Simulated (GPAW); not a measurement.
## TiBrO: which magnetic order is lowest

A self-consistent run ends on one state, which hangs on the start. Several orders of TiBrO are started in GPAW and their energies compared.

Method: PBE with U = 3 eV on Ti d; plane waves with GPAW's PAW setups, scalar-relativistic, in GPAW 26.7.0.

### 1. Starting point

The structure is orthorhombic, space group Pmmn (No. 59). Conventional cell: a = 3.487 Å, b = 3.787 Å, c = 8.529 Å, α = 90.00°, β = 90.00°, γ = 90.00°. Nearest to Ti lie 4 O at 1.95 to 2.24 Å and 2 Br at 2.54 Å. Br has 2 Ti at 2.54 Å nearest. Nearest to O lie 4 Ti at 1.95 to 2.24 Å. Farther neighbours and most contacts between anions are not listed.

### 2. Start 1: ferro ++

The parallel start comes first: it fits the smallest cell, keeps the most symmetry and shows whether parallel moments form. A Hubbard term is added for the open shell, at a value in common use.

order1.py reads:

```python
import json
import numpy as np
from ase import Atoms
from ase.parallel import paropen, parprint
from gpaw import GPAW

atoms = Atoms(['Ti', 'Ti', 'Br', 'Br', 'O', 'O'],
    cell=[[3.487, 0.0, 0.0],
         [0.0, 3.787, 0.0],
         [0.0, 0.0, 8.529]],
    scaled_positions=[[0.0, 0.5, 0.1108],
         [0.5, 0.0, 0.8892],
         [0.5, 0.5, 0.328],
         [0.0, 0.0, 0.672],
         [0.5, 0.5, 0.945],
         [0.0, 0.0, 0.055]],
    pbc=True,
    magmoms=[1.0, 1.0, 0.0, 0.0, 0.0, 0.0])
atoms.calc = GPAW(mode={'name': 'pw', 'ecut': 700},
    xc='PBE',
    kpts={'size': (8, 6, 4), 'gamma': True},
    occupations={'name': 'fermi-dirac', 'width': 0.05},
    convergence={'density': 1e-05, 'energy': 1e-05},
    maxiter=200,
    setups={'Ti': ':d,3.0'},
    symmetry={'tolerance': 1e-4},
    txt='order1.txt')
e = atoms.get_potential_energy(force_consistent=True)
res = {'free_energy': e, 'energy_sigma0': atoms.get_potential_energy(), 'fermi_energy': atoms.calc.get_fermi_level()}
res['moments'] = atoms.get_magnetic_moments().tolist()
res['total'] = atoms.get_magnetic_moment()
parprint('site moments (muB):', np.round(res['moments'], 3))
parprint(f"total moment: {res['total']:.3f} muB")
parprint(f'free energy: {e:.6f} eV')
atoms.calc.write('order1.gpw')
with paropen('results.json', 'w') as f:
    json.dump(res, f)
```

Started as:

```
> OMP_NUM_THREADS=1 mpirun -n 8 gpaw python order1.py > order1.log
```

Numbers of over 12 decimals in the logs are rounded to 6 here.

Output:

```text
site moments (muB): [ 0.837  0.837 -0.003 -0.003 -0.007 -0.007]
total moment: 2.000 muB
free energy: -37.011985 eV

--- order1.txt ---
Input parameters:
  mode=PW(ecut=700),
  convergence={'density': 1e-05, 'energy': 1e-05},
  kpts=MonkhorstPack(size=(8, 6, 4), gamma=True),
  maxiter=200,
  occupations=Occupations(name='fermi-dirac', width=0.05),
  setups={'Ti': ':d,3.0'},
  symmetry=Symmetry(tolerance=0.0001),
  xc=XC(name='PBE')

Diagonalizing LCAO Hamiltonian
Converting LCAO to pw mode
   .--------.
  /|        |
 * |  O     |
 | | Ti     |
 | |        |
 Br|        |
 | |        |
 | |        |
 | |  Br    |
 | |        |
 |Ti--------.
 O/        /
 *--------*

Atoms  # Å, Bohr magnetons
|   | symbol |        x |        y |        z |    initial magnetic moments |
|---|--------|----------|----------|----------|-----------------------------|
| 0 |     Ti | 0.000000 | 1.893500 | 0.945013 | ( 0.0000,  0.0000,  1.0000) |
| 1 |     Ti | 1.743500 | 0.000000 | 7.583987 | ( 0.0000,  0.0000,  1.0000) |
| 2 |     Br | 1.743500 | 1.893500 | 2.797512 | ( 0.0000,  0.0000,  0.0000) |
| 3 |     Br | 0.000000 | 0.000000 | 5.731488 | ( 0.0000,  0.0000,  0.0000) |
| 4 |      O | 1.743500 | 1.893500 | 8.059905 | ( 0.0000,  0.0000,  0.0000) |
| 5 |      O | 0.000000 | 0.000000 | 0.469095 | ( 0.0000,  0.0000,  0.0000) |

Unit cell  # Å
| periodic |        x |        y |        z |  lengths |    angles |
|----------|----------|----------|----------|----------|-----------|
|      yes | 3.487000 | 0.000000 | 0.000000 | 3.487000 | 90.000000 |
|      yes | 0.000000 | 3.787000 | 0.000000 | 3.787000 | 90.000000 |
|      yes | 0.000000 | 0.000000 | 8.529000 | 8.529000 | 90.000000 |

Number of symmetries: 4

BZ-sampling:
  Number of BZ points: 192
  Number of IBZ points: 60

  Monkhorst-Pack size: [8, 6, 4]
  Monkhorst-Pack shift: [0.0625, 0.083333, 0.125]

K-points  # in reciprocal-cell coordinates
|     |                                coordinates |     weight |
|-----|--------------------------------------------|------------|
|   0 | (  0.00000000,   0.00000000,   0.00000000) | 0.00520833 |
|   1 | (  0.00000000,   0.00000000,   0.25000000) | 0.01041667 |
|   2 | (  0.00000000,   0.00000000,   0.50000000) | 0.00520833 |
|   3 | (  0.00000000,   0.16666667,   0.00000000) | 0.01041667 |
|   4 | (  0.00000000,   0.16666667,   0.25000000) | 0.02083333 |
|   5 | (  0.00000000,   0.16666667,   0.50000000) | 0.01041667 |
|   6 | (  0.00000000,   0.33333333,   0.00000000) | 0.01041667 |
|   7 | (  0.00000000,   0.33333333,   0.25000000) | 0.02083333 |
|   8 | (  0.00000000,   0.33333333,   0.50000000) | 0.01041667 |
|   9 | (  0.00000000,   0.50000000,   0.00000000) | 0.00520833 |
| ... |                                            |            |
|  59 | (  0.50000000,   0.50000000,   0.50000000) | 0.00520833 |

Plane wave coefficients: 4768
Cutoff: 700.0 eV

Spin-components: 2 (collinear spins)
Bands:           36
Projectors:      32
Spin-degeneracy: 1
Datatype:        complex128

Parallelization:
  kpt:    8
  domain: 1
  band:   1

Density:
  Valence electrons: 50.0
  Components: 2
  Grid points: [24 24 54]
  Charge: 0.0  # |e|

Potential:
  Grid points: [24 24 54]

species:
  Ti:
    name:    Titanium
    Z:       22.0
    valence: 12
    core:    10
    charge:  0.0  # [|e|]
    Hubbard: {U: 3.0,  # eV
              l: 2,
              scale: True}
    compensation charges:
      type: gauss
      rc: 0.38  # [Å]
      lmax: 2
    cutoffs:
      filter: 2.23  # [Å]
      core: 1.02  # [Å]
    projectors
    | kind |    occ | energy [eV] | rcut [Å] |
    |------|--------|-------------|----------|
    |   3s |  2.000 |     -62.623 |    1.270 |
    |   4s |  2.000 |      -4.466 |    1.270 |
    |   3p |  6.000 |     -38.862 |    1.058 |
    |   4p |  0.000 |      -1.466 |    1.058 |
    |   3d |  2.000 |      -4.258 |    1.058 |
    |    d |        |      22.953 |    1.058 |

    Using partial waves for Ti as LCAO basis

  Br:
    name:    Bromine
    Z:       35.0
    valence: 7
    core:    28
    charge:  0.0  # [|e|]
    compensation charges:
      type: gauss
      rc: 0.35  # [Å]
      lmax: 2
    cutoffs:
      filter: 1.98  # [Å]
      core: 2.38  # [Å]
    projectors
    | kind |    occ | energy [eV] | rcut [Å] |
    |------|--------|-------------|----------|
    |   4s |  2.000 |     -20.121 |    1.111 |
    |   4p |  5.000 |      -7.861 |    1.111 |
    |    s |        |       7.091 |    1.111 |
    |    p |        |      19.351 |    1.111 |
    |    d |        |       0.000 |    1.111 |

    Using partial waves for Br as LCAO basis

  O:
    name:    Oxygen
    Z:       8.0
    valence: 6
    core:    2
    charge:  0.0  # [|e|]
    compensation charges:
      type: gauss
      rc: 0.21  # [Å]
      lmax: 2
    cutoffs:
      filter: 1.17  # [Å]
      core: 0.83  # [Å]
    projectors
    | kind |    occ | energy [eV] | rcut [Å] |
    |------|--------|-------------|----------|
    |   2s |  2.000 |     -23.961 |    0.688 |
    |   2p |  4.000 |      -9.029 |    0.598 |
    |    s |        |       3.251 |    0.688 |
    |    p |        |      18.182 |    0.598 |
    |    d |        |       0.000 |    0.619 |

    Using partial waves for O as LCAO basis

Reference energy: -192334.228624  # eV

eigensolver:
  PPCG
  Converge bands: occupied
  niter=2

density mixing:
  MSR1-Mixer
  Pratt-step length: 0.05
  Maximum mixing coefficient: 0.75
  Old densities: 10
  SVD Regularization: 0.005
  Good broyden scale: 1.0
  Trust region scale: 1.0
  Backstep threshold: 4.0
  History deletion threshold: 6.0
  Fourier metric: weight=20.0, sigma=0.015

occupation numbers:
  Fermi-Dirac:
    width: 0.0500  # eV

poisson solver:
  ecut: 5600.0  # eV

xc functional:
  name: PBE with 2 nearest neighbor stencil

convergence criteria:
- Maximum integral of absolute [dens]ity change: 1e-05 electrons / valence electron
- Maximum [total energy] change in last 3 cyles: 1e-05 eV / valence electron
- Maximum integral of absolute [eigenst]ate change: 4e-08 eV^2 / valence electron
maximum number of iterations: 200

SCF iterations
|iter     |      energy | eigst |  dens |  magmom |
|---------|-------------|-------|-------|---------|
|iter:   1|       0s |  -39.623049 | +0.10 |       |  +2.0008|
|iter:   2|       4s |  -38.172675 | -1.50 | -0.95 |  +1.9979|
|iter:   3|       9s |  -35.444266 | -0.36 | -1.01 |  +2.0156|
|iter:   4|      14s |  -35.767314 | -1.70 | -1.33 |  +2.0060|
|iter:   5|      19s |  -36.845296 | -1.59 | -1.41 |  +2.0038|
|iter:   6|      23s |  -36.998533 | -1.30 | -1.64 |  +2.0016|
|iter:   7|      28s |  -37.000370 | -2.54 | -1.93 |  +2.0012|
|iter:   8|      33s |  -37.010481 | -3.37 | -2.35 |  +1.9999|
|iter:   9|      38s |  -37.011206 | -4.39 | -2.87 |  +2.0000|
|iter:  10|      43s |  -37.011775 | -4.49 | -3.15 |  +1.9999|
|iter:  11|      47s |  -37.011963 | -5.04 | -3.49 |  +2.0000|
|iter:  12|      52s |  -37.011984c| -5.68 | -3.70 |  +2.0000|
|iter:  13|      57s |  -37.011985c| -6.86 | -4.18 |  +2.0000|
|iter:  14|      62s |  -37.011985c| -7.55c| -4.66 |  +2.0000|
|iter:  15|      64s |  -37.011985c| -8.33c| -5.21c|  +2.0000|

Converged in 15 steps
Energy contributions relative to reference atoms: (reference = -192334.228624)

Energy contributions:
  Kinetic:          60.647319
  Coulomb:         -61.549849
  Zero:              0.443425
  External:          0.000000
  Xc:              -36.552881
  Entropy:          -0.000000
  Spinorbit:         0.000000
  ----------------------------
  Free energy:     -37.011985
  Extrapolated:    -37.011985

dipole moment: (-34.731140, -37.719193, -0.000010)  # |e|*Ang

Total magnetic moment: (0.000000, 0.000000, 2.000000)

Local magnetic moments
|        x |        y |         z |
|----------|----------|-----------|
| 0.000000 | 0.000000 |  0.836710 |  # Ti   0
| 0.000000 | 0.000000 |  0.836710 |  # Ti   1
| 0.000000 | 0.000000 | -0.002653 |  # Br   2
| 0.000000 | 0.000000 | -0.002653 |  # Br   3
| 0.000000 | 0.000000 | -0.007197 |  # O    4
| 0.000000 | 0.000000 | -0.007197 |  # O    5

Fermi level: 4.977
Eigenvalues  # (at kpt = [0.000, 0.000, 0.000])
| band index |      eig [eV] | occ [0-1] |      eig [eV] | occ [0-1] |
|------------|---------------|-----------|---------------|-----------|
|          0 |       -53.421 |     1.000 |       -52.526 |     1.000 |
|        ... |               |           |               |           |
|         17 |         1.269 |     1.000 |         1.277 |     1.000 |
|         18 |         1.371 |     1.000 |         1.373 |     1.000 |
|         19 |         2.277 |     1.000 |         2.369 |     1.000 |
|         20 |         2.360 |     1.000 |         2.399 |     1.000 |
|         21 |         2.480 |     1.000 |         2.493 |     1.000 |
|         22 |         2.749 |     1.000 |         2.768 |     1.000 |
|         23 |         2.814 |     1.000 |         2.832 |     1.000 |
|         24 |         2.980 |     1.000 |         6.624 |     0.000 |
|         25 |         3.231 |     1.000 |         7.070 |     0.000 |
|         26 |         6.083 |     0.000 |         7.748 |     0.000 |
|         27 |         7.148 |     0.000 |         7.981 |     0.000 |
|         28 |         7.702 |     0.000 |         8.207 |     0.000 |
|         29 |         7.840 |     0.000 |         8.316 |     0.000 |
|         30 |         7.958 |     0.000 |         8.352 |     0.000 |
|         31 |         8.154 |     0.000 |         8.757 |     0.000 |
|         32 |         8.486 |     0.000 |         8.813 |     0.000 |
|        ... |               |           |               |           |
|         35 |        10.536 |     0.000 |        10.780 |     0.000 |

Gap: 2.319 eV
Transition (v -> c):
  (s=0, k=27, n=25, [0.25, 0.17, 0.00]) -> (s=0, k=0, n=26, [0.00, 0.00, 0.00])
Direct/indirect transitions are different
Direct gap: 2.509 eV
Transition at: (s=0, k=25, n=25, [0.25, 0.00, 0.25])
```

It took 75 s on 8 MPI ranks of Arm Neoverse V1, shared host; peak memory 2.3 GiB; 10 min of CPU time.

Spin moment in the augmentation sphere by atom:

```tsv
atom	spin moment in the augmentation sphere (μB)
Ti1	0.837
Ti2	0.837
Br3	-0.003
Br4	-0.003
O5	-0.007
O6	-0.007
```

This step gave:

* magnetization: 2 μB
* final state: ferromagnetic

After 15 cycles the largest moment stands at 0.837 μB.

### 3. Run 2 (antiferro +-)

Another pattern of signs weighs the neighbour shells otherwise.

order2.py is the script of step 2 with these lines changed:

```diff
@@ -17,3 +17,3 @@
     pbc=True,
-    magmoms=[1.0, 1.0, 0.0, 0.0, 0.0, 0.0])
+    magmoms=[1.0, -1.0, 0.0, 0.0, 0.0, 0.0])
 atoms.calc = GPAW(mode={'name': 'pw', 'ecut': 700},
@@ -26,3 +26,3 @@
     symmetry={'tolerance': 1e-4},
-    txt='order1.txt')
+    txt='order2.txt')
 e = atoms.get_potential_energy(force_consistent=True)
@@ -34,3 +34,3 @@
 parprint(f'free energy: {e:.6f} eV')
-atoms.calc.write('order1.gpw')
+atoms.calc.write('order2.gpw')
 with paropen('results.json', 'w') as f:
```

Started as:

```
> OMP_NUM_THREADS=1 mpirun -n 8 gpaw python order2.py > order2.log
```

Output:

```text
site moments (muB): [ 0.834 -0.834 -0.003  0.003  0.022 -0.022]
total moment: 0.000 muB
free energy: -37.008837 eV

--- order2.txt ---
Input parameters:
  mode=PW(ecut=700),
  convergence={'density': 1e-05, 'energy': 1e-05},
  kpts=MonkhorstPack(size=(8, 6, 4), gamma=True),
  maxiter=200,
  occupations=Occupations(name='fermi-dirac', width=0.05),
  setups={'Ti': ':d,3.0'},
  symmetry=Symmetry(tolerance=0.0001),
  xc=XC(name='PBE')

Diagonalizing LCAO Hamiltonian
Converting LCAO to pw mode
   .--------.
  /|        |
 * |  O     |
 | | Ti     |
 | |        |
 Br|        |
 | |        |
 | |        |
 | |  Br    |
 | |        |
 |Ti--------.
 O/        /
 *--------*

Atoms  # Å, Bohr magnetons
|   | symbol |        x |        y |        z |    initial magnetic moments |
|---|--------|----------|----------|----------|-----------------------------|
| 0 |     Ti | 0.000000 | 1.893500 | 0.945013 | ( 0.0000,  0.0000,  1.0000) |
| 1 |     Ti | 1.743500 | 0.000000 | 7.583987 | ( 0.0000,  0.0000, -1.0000) |
| 2 |     Br | 1.743500 | 1.893500 | 2.797512 | ( 0.0000,  0.0000,  0.0000) |
| 3 |     Br | 0.000000 | 0.000000 | 5.731488 | ( 0.0000,  0.0000,  0.0000) |
| 4 |      O | 1.743500 | 1.893500 | 8.059905 | ( 0.0000,  0.0000,  0.0000) |
| 5 |      O | 0.000000 | 0.000000 | 0.469095 | ( 0.0000,  0.0000,  0.0000) |

Unit cell  # Å
| periodic |        x |        y |        z |  lengths |    angles |
|----------|----------|----------|----------|----------|-----------|
|      yes | 3.487000 | 0.000000 | 0.000000 | 3.487000 | 90.000000 |
|      yes | 0.000000 | 3.787000 | 0.000000 | 3.787000 | 90.000000 |
|      yes | 0.000000 | 0.000000 | 8.529000 | 8.529000 | 90.000000 |

Number of symmetries: 4

BZ-sampling:
  Number of BZ points: 192
  Number of IBZ points: 60

  Monkhorst-Pack size: [8, 6, 4]
  Monkhorst-Pack shift: [0.0625, 0.083333, 0.125]

Plane wave coefficients: 4768
Cutoff: 700.0 eV

Spin-components: 2 (collinear spins)
Bands:           34
Projectors:      32
Spin-degeneracy: 1
Datatype:        complex128

Parallelization:
  kpt:    8
  domain: 1
  band:   1

Density:
  Valence electrons: 50.0
  Components: 2
  Grid points: [24 24 54]
  Charge: 0.0  # |e|

Potential:
  Grid points: [24 24 54]

[... setups left out ...]
Reference energy: -192334.228624  # eV

eigensolver:
  PPCG
  Converge bands: occupied
  niter=2

density mixing:
  MSR1-Mixer
  Pratt-step length: 0.05
  Maximum mixing coefficient: 0.75
  Old densities: 10
  SVD Regularization: 0.005
  Good broyden scale: 1.0
  Trust region scale: 1.0
  Backstep threshold: 4.0
  History deletion threshold: 6.0
  Fourier metric: weight=20.0, sigma=0.015

occupation numbers:
  Fermi-Dirac:
    width: 0.0500  # eV

poisson solver:
  ecut: 5600.0  # eV

xc functional:
  name: PBE with 2 nearest neighbor stencil

convergence criteria:
- Maximum integral of absolute [dens]ity change: 1e-05 electrons / valence electron
- Maximum [total energy] change in last 3 cyles: 1e-05 eV / valence electron
- Maximum integral of absolute [eigenst]ate change: 4e-08 eV^2 / valence electron
maximum number of iterations: 200

SCF iterations
|iter     |      energy | eigst |  dens |  magmom |
|---------|-------------|-------|-------|---------|
|iter:   1|       0s |  -39.505983 | +0.12 |       |  +0.0000|
|iter:   2|       4s |  -38.073902 | -1.36 | -0.95 |  -0.0000|
|iter:   3|       9s |  -35.387104 | -0.19 | -1.00 |  +0.0000|
|iter:   4|      14s |  -35.577676 | -1.60 | -1.38 |  -0.0000|
|iter:   5|      18s |  -36.532326 | -1.69 | -1.46 |  +0.0000|
|iter:   6|      23s |  -37.024819 | -1.22 | -1.60 |  +0.0000|
|iter:   7|      27s |  -36.993491 | -2.43 | -1.95 |  +0.0000|
|iter:   8|      32s |  -37.005093 | -3.33 | -2.36 |  +0.0000|
|iter:   9|      36s |  -37.007594 | -3.74 | -2.78 |  -0.0000|
|iter:  10|      41s |  -37.008679 | -4.09 | -3.15 |  -0.0000|
|iter:  11|      45s |  -37.008828 | -4.71 | -3.45 |  -0.0000|
|iter:  12|      50s |  -37.008836c| -5.83 | -3.78 |  +0.0000|
|iter:  13|      54s |  -37.008837c| -6.63 | -4.31 |  +0.0000|
|iter:  14|      59s |  -37.008837c| -7.75c| -4.78 |  +0.0000|
|iter:  15|      61s |  -37.008837c| -8.10c| -5.36c|  +0.0000|

Converged in 15 steps
Energy contributions relative to reference atoms: (reference = -192334.228624)

Energy contributions:
  Kinetic:          60.656902
  Coulomb:         -61.559576
  Zero:              0.444075
  External:          0.000000
  Xc:              -36.550237
  Entropy:          -0.000000
  Spinorbit:         0.000000
  ----------------------------
  Free energy:     -37.008837
  Extrapolated:    -37.008837

dipole moment: (-34.731326, -37.719396, -0.000010)  # |e|*Ang

Total magnetic moment: (0.000000, 0.000000, 0.000000)

Local magnetic moments
|        x |        y |         z |
|----------|----------|-----------|
| 0.000000 | 0.000000 |  0.834049 |  # Ti   0
| 0.000000 | 0.000000 | -0.834049 |  # Ti   1
| 0.000000 | 0.000000 | -0.002522 |  # Br   2
| 0.000000 | 0.000000 |  0.002522 |  # Br   3
| 0.000000 | 0.000000 |  0.022056 |  # O    4
| 0.000000 | 0.000000 | -0.022056 |  # O    5

Fermi level: 4.896
Eigenvalues  # (at kpt = [0.000, 0.000, 0.000])
| band index |      eig [eV] | occ [0-1] |      eig [eV] | occ [0-1] |
|------------|---------------|-----------|---------------|-----------|
|          0 |       -53.408 |     1.000 |       -53.408 |     1.000 |
|        ... |               |           |               |           |
|         17 |         1.276 |     1.000 |         1.276 |     1.000 |
|         18 |         1.375 |     1.000 |         1.375 |     1.000 |
|         19 |         2.317 |     1.000 |         2.317 |     1.000 |
|         20 |         2.378 |     1.000 |         2.378 |     1.000 |
|         21 |         2.486 |     1.000 |         2.486 |     1.000 |
|         22 |         2.759 |     1.000 |         2.759 |     1.000 |
|         23 |         2.823 |     1.000 |         2.823 |     1.000 |
|         24 |         3.129 |     1.000 |         3.129 |     1.000 |
|         25 |         6.281 |     0.000 |         6.281 |     0.000 |
|         26 |         7.475 |     0.000 |         7.475 |     0.000 |
|         27 |         7.518 |     0.000 |         7.518 |     0.000 |
|         28 |         7.773 |     0.000 |         7.773 |     0.000 |
|         29 |         8.053 |     0.000 |         8.053 |     0.000 |
|         30 |         8.255 |     0.000 |         8.255 |     0.000 |
|         31 |         8.545 |     0.000 |         8.545 |     0.000 |
|         32 |         8.575 |     0.000 |         8.575 |     0.000 |
|         33 |         8.895 |     0.000 |         8.895 |     0.000 |

Gap: 2.650 eV
Transition (v -> c):
  (s=1, k=26, n=24, [0.25, 0.00, 0.50]) -> (s=0, k=0, n=25, [0.00, 0.00, 0.00])
Direct/indirect transitions are different
Direct gap: 2.734 eV
Transition at: (s=1->0, k=26, n=24, [0.25, 0.00, 0.50])
```

Run time: 72 s. Hardware: 8 MPI ranks; peak memory 2.3 GiB; 9.6 min of CPU time.

Spin moment in the augmentation sphere by atom:

```tsv
atom	spin moment in the augmentation sphere (μB)
Ti1	0.834
Ti2	-0.834
Br3	-0.003
Br4	0.003
O5	0.022
O6	-0.022
```

This step gave:

| Item | Value |
| --- | --- |
| magnetization | 0 μB |
| final state | antiferromagnetic |

It lies 1.57 meV a seeded atom over the first start, and its largest moment is 0.834 μB against 0.837 μB.

(Part 1 of 2 ends here.)

[Logs and program files are shortened in this print: banners, set-up blocks, solver, clock and traceback lines can be left out without a mark of their own.]

[Logs are printed without paths, hosts, clocks, repeated set-up lines and the standing remarks that a program may print on its own settings, such as how far it seeks lower states.]

[Hosts, paths, dates, database ids (printed as entryN), source tags and the programs' standing remarks are cut or masked in the printed files.]

[Where a cell is said to come from a database of computed structures, the database is the Materials Project.]
